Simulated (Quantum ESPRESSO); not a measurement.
# Simulated XPS, UPS and emission spectra of Ga, part 6 of 19

Aim: the valence spectrum of Ga from He I to hard X-rays, and which orbitals make each feature.

Quantum ESPRESSO 7.5; DFT, PBE, plane waves, ultrasoft GBRV pseudopotentials, scalar-relativistic (the session's first sound run).

So far, pressure (GPa): step 2 (the base run: self-consistent run) 1.30; step 6 (with spin–orbit coupling: self-consistent run) 1.99.

### 8. With PBEsol: self-consistent run

This step: DFT, PBEsol, plane waves, ultrasoft GBRV pseudopotentials, scalar-relativistic (Quantum ESPRESSO 7.5).

The run is repeated with PBEsol on the same cell, to see how much the levels hang on the functional.

Input file scf.in:

```
&control
  calculation = 'scf'
  prefix = 'pes'
  outdir = './tmp'
  pseudo_dir = './pp'
  tprnfor = .true.
  tstress = .true.
/
&system
  ibrav = 0
  nat = 4
  ntyp = 1
  ecutwfc = 40.0
  ecutrho = 200.0
  occupations = 'smearing'
  nbnd = 50
  smearing = 'fd'
  degauss = 0.00367
/
&electrons
  conv_thr = 2.4e-08
  mixing_beta = 0.5
  electron_maxstep = 120
/
ATOMIC_SPECIES
Ga 69.7230 ga_pbesol_v1.4.uspp.F.UPF
CELL_PARAMETERS angstrom
 2.261500000 -3.830500000 0.000000000
 2.261500000 3.830500000 0.000000000
 0.000000000 0.000000000 4.524000000
ATOMIC_POSITIONS crystal
Ga 0.345100000 0.654900000 0.419000000
Ga 0.154900000 0.845100000 0.919000000
Ga 0.654900000 0.345100000 0.581000000
Ga 0.845100000 0.154900000 0.081000000
K_POINTS automatic
10 10 8 0 0 0
```

Started as:

```console
> OMP_NUM_THREADS=1 mpirun -n 4 pw.x -nk 4 -in scf.in > scf.out
```

The program printed:

```text
[banner, memory and clock lines left out]
Program PWSCF v.7.5 starts

          URL

     Message from routine setup:
     using ibrav=0 with symmetry is DISCOURAGED, use correct ibrav instead

     G-vector sticks info

     bravais-lattice index     =            0
     lattice parameter (alat)  =       8.4060  a.u.
     unit-cell volume          =     528.9337 (a.u.)^3
     number of atoms/cell      =            4
     number of atomic types    =            1
     number of electrons       =        76.00
     number of Kohn-Sham states=           50
     kinetic-energy cutoff     =      40.0000  Ry
     charge density cutoff     =     200.0000  Ry
     scf convergence threshold =      2.4E-08
     mixing beta               =       0.5000
     number of iterations used =            8  plain     mixing
     Exchange-correlation= SLA  PW   PSX  PSC
                           (   1   4  10   8   0   0   0)

     celldm(1)=   8.406013  celldm(2)=   0.000000  celldm(3)=   0.000000
     celldm(4)=   0.000000  celldm(5)=   0.000000  celldm(6)=   0.000000

     crystal axes: (cart. coord. in units of alat)
               a(1) = (   0.508400  -0.861121   0.000000 )
               a(2) = (   0.508400   0.861121   0.000000 )
               a(3) = (   0.000000   0.000000   1.017024 )

     reciprocal axes: (cart. coord. in units 2 pi/alat)
               b(1) = (  0.983478 -0.580638  0.000000 )
               b(2) = (  0.983478  0.580638 -0.000000 )
               b(3) = ( -0.000000  0.000000  0.983261 )

     PseudoPot. # 1 for Ga read from file:
     ./pp/ga_pbesol_v1.4.uspp.F.UPF
     Pseudo is Ultrasoft + core correction, Zval = 19.0
     Generated by new atomic code, or converted to UPF format
     Using radial grid of  871 points,  6 beta functions with:
                l(1) =   0
                l(2) =   0
                l(3) =   1
                l(4) =   1
                l(5) =   2
                l(6) =   2
     Q(r) pseudized with  8 coefficients,  rinner =    1.250   1.250   1.250
                                                       1.250   1.250

     atomic species   valence    mass     pseudopotential
     Ga               19.00    69.72300     Ga( 1.00)

      8 Sym. Ops., with inversion, found ( 4 have fractional translation)

   Cartesian axes

     site n.     atom                  positions (alat units)
         1        Ga     tau(   1) = (   0.5083998   0.2667753   0.4261332  )
         2        Ga     tau(   2) = (   0.5083998   0.5943458   0.9346455  )
         3        Ga     tau(   3) = (   0.5083998  -0.2667753   0.5908912  )
         4        Ga     tau(   4) = (   0.5083998  -0.5943458   0.0823790  )

     number of k points=   155  Fermi-Dirac smearing, width (Ry)=  0.0037

     Number of k-points >= 100: set verbosity='high' to print them.

     Dense  grid:    25197 G-vectors     FFT dimensions: (  40,  40,  40)

     Smooth grid:    18075 G-vectors     FFT dimensions: (  36,  36,  36)

     Check: negative core charge=   -0.000002

     Initial potential from superposition of free atoms

     starting charge      72.0000, renormalised to      76.0000
     Starting wfcs are   48 randomized atomic wfcs +    2 random wfcs

     per-process dynamical memory:    93.6 Mb

     Self-consistent Calculation

     iteration #  1     ecut=    40.00 Ry     beta= 0.50
     Davidson diagonalization with overlap
     ethr =  1.00E-02,  avg # of iterations =  5.5

     total energy              =   -1640.89571747 Ry
     estimated scf accuracy    <      38.78160124 Ry

     iteration #  2     ecut=    40.00 Ry     beta= 0.50
     Davidson diagonalization with overlap
     ethr =  1.00E-02,  avg # of iterations =  2.9

     total energy              =   -1659.53112994 Ry
     estimated scf accuracy    <       9.90704197 Ry

     iteration #  3     ecut=    40.00 Ry     beta= 0.50
     Davidson diagonalization with overlap
     ethr =  1.00E-02,  avg # of iterations =  2.0

     total energy              =   -1659.66936937 Ry
     estimated scf accuracy    <       1.19478156 Ry

     iteration #  4     ecut=    40.00 Ry     beta= 0.50
     Davidson diagonalization with overlap
     ethr =  1.57E-03,  avg # of iterations =  2.1

     total energy              =   -1659.96217837 Ry
     estimated scf accuracy    <       0.00343169 Ry

     iteration #  5     ecut=    40.00 Ry     beta= 0.50
     Davidson diagonalization with overlap
     ethr =  4.52E-06,  avg # of iterations =  7.0

     total energy              =   -1659.96268523 Ry
     estimated scf accuracy    <       0.00562416 Ry

     iteration #  6     ecut=    40.00 Ry     beta= 0.50
     Davidson diagonalization with overlap
     ethr =  4.52E-06,  avg # of iterations =  2.0

     total energy              =   -1659.96358266 Ry
     estimated scf accuracy    <       0.00008970 Ry

     iteration #  7     ecut=    40.00 Ry     beta= 0.50
     Davidson diagonalization with overlap
     ethr =  1.18E-07,  avg # of iterations =  4.0

     total energy              =   -1659.96363446 Ry
     estimated scf accuracy    <       0.00006309 Ry

     iteration #  8     ecut=    40.00 Ry     beta= 0.50
     Davidson diagonalization with overlap
     ethr =  8.30E-08,  avg # of iterations =  2.0

     total energy              =   -1659.96364177 Ry
     estimated scf accuracy    <       0.00000287 Ry

     iteration #  9     ecut=    40.00 Ry     beta= 0.50
     Davidson diagonalization with overlap
     ethr =  3.78E-09,  avg # of iterations =  2.2

     total energy              =   -1659.96364231 Ry
     estimated scf accuracy    <       0.00000004 Ry

     iteration # 10     ecut=    40.00 Ry     beta= 0.50
     Davidson diagonalization with overlap
     ethr =  5.90E-11,  avg # of iterations =  4.0

     End of self-consistent calculation

     Number of k-points >= 100: set verbosity='high' to print the bands.

     the Fermi energy is    10.2153 ev

!    total energy              =   -1659.96364234 Ry
     estimated scf accuracy    <          6.2E-09 Ry
     smearing contrib. (-TS)   =      -0.00063253 Ry
     internal energy E=F+TS    =   -1659.96300981 Ry

     The total energy is F=E-TS. E is the sum of the following terms:
     one-electron contribution =   -1413.01808475 Ry
     hartree contribution      =     734.80474173 Ry
     xc contribution           =    -191.90563150 Ry
     ewald contribution        =    -789.84403528 Ry

     convergence has been achieved in  10 iterations

     Forces acting on atoms (cartesian axes, Ry/au):

     atom    1 type  1   force =     0.00000000    0.00531332   -0.00153562
     atom    2 type  1   force =     0.00000000   -0.00531332   -0.00153562
     atom    3 type  1   force =    -0.00000000   -0.00531332    0.00153562
     atom    4 type  1   force =    -0.00000000    0.00531332    0.00153562

     Total force =     0.011062     Total SCF correction =     0.000029

     Computing stress (Cartesian axis) and pressure

          total   stress  (Ry/bohr**3)                   (kbar)     P=      -22.21
  -0.00014822   0.00000000   0.00000000          -21.80        0.00        0.00
   0.00000000  -0.00012939   0.00000000            0.00      -19.03        0.00
   0.00000000   0.00000000  -0.00017524            0.00        0.00      -25.78

     XML data file, charge density, pseudopotentials, collected wavefunctions

                                        0.00s GPU  (    1712 calls)
```

Elapsed: 77 s, on 4 MPI ranks of Arm Neoverse V2, shared host; 5.1 min of CPU time.

This step gave:

```yaml
free_energy: -22584.9559 eV
fermi_energy: 10.22 eV
pressure: -2.221 GPa
```

For the pressure, step 2 gave 1.30 GPa; this run, with PBEsol ultrasoft GBRV and potentials gbrv-PBEsol-1.5, gives -2.22 GPa.

(Continued in part 7 of 19.)

[Logs are printed without paths, hosts, clocks, repeated set-up lines and the standing remarks that a program may print on its own settings, such as how far it seeks lower states.]

[Hosts, paths, dates, database ids (printed as entryN), source tags and the programs' standing remarks are cut or masked in the printed files.]

[Maps of the electrostatic potential energy from the unnamed code leave out the sawtooth potential of an applied field or a dipole correction, so their vacuum need not be flat; work functions include it.]

[Peak lists hold at most the 14 tallest peaks of each spectrum; further lines can be left out.]
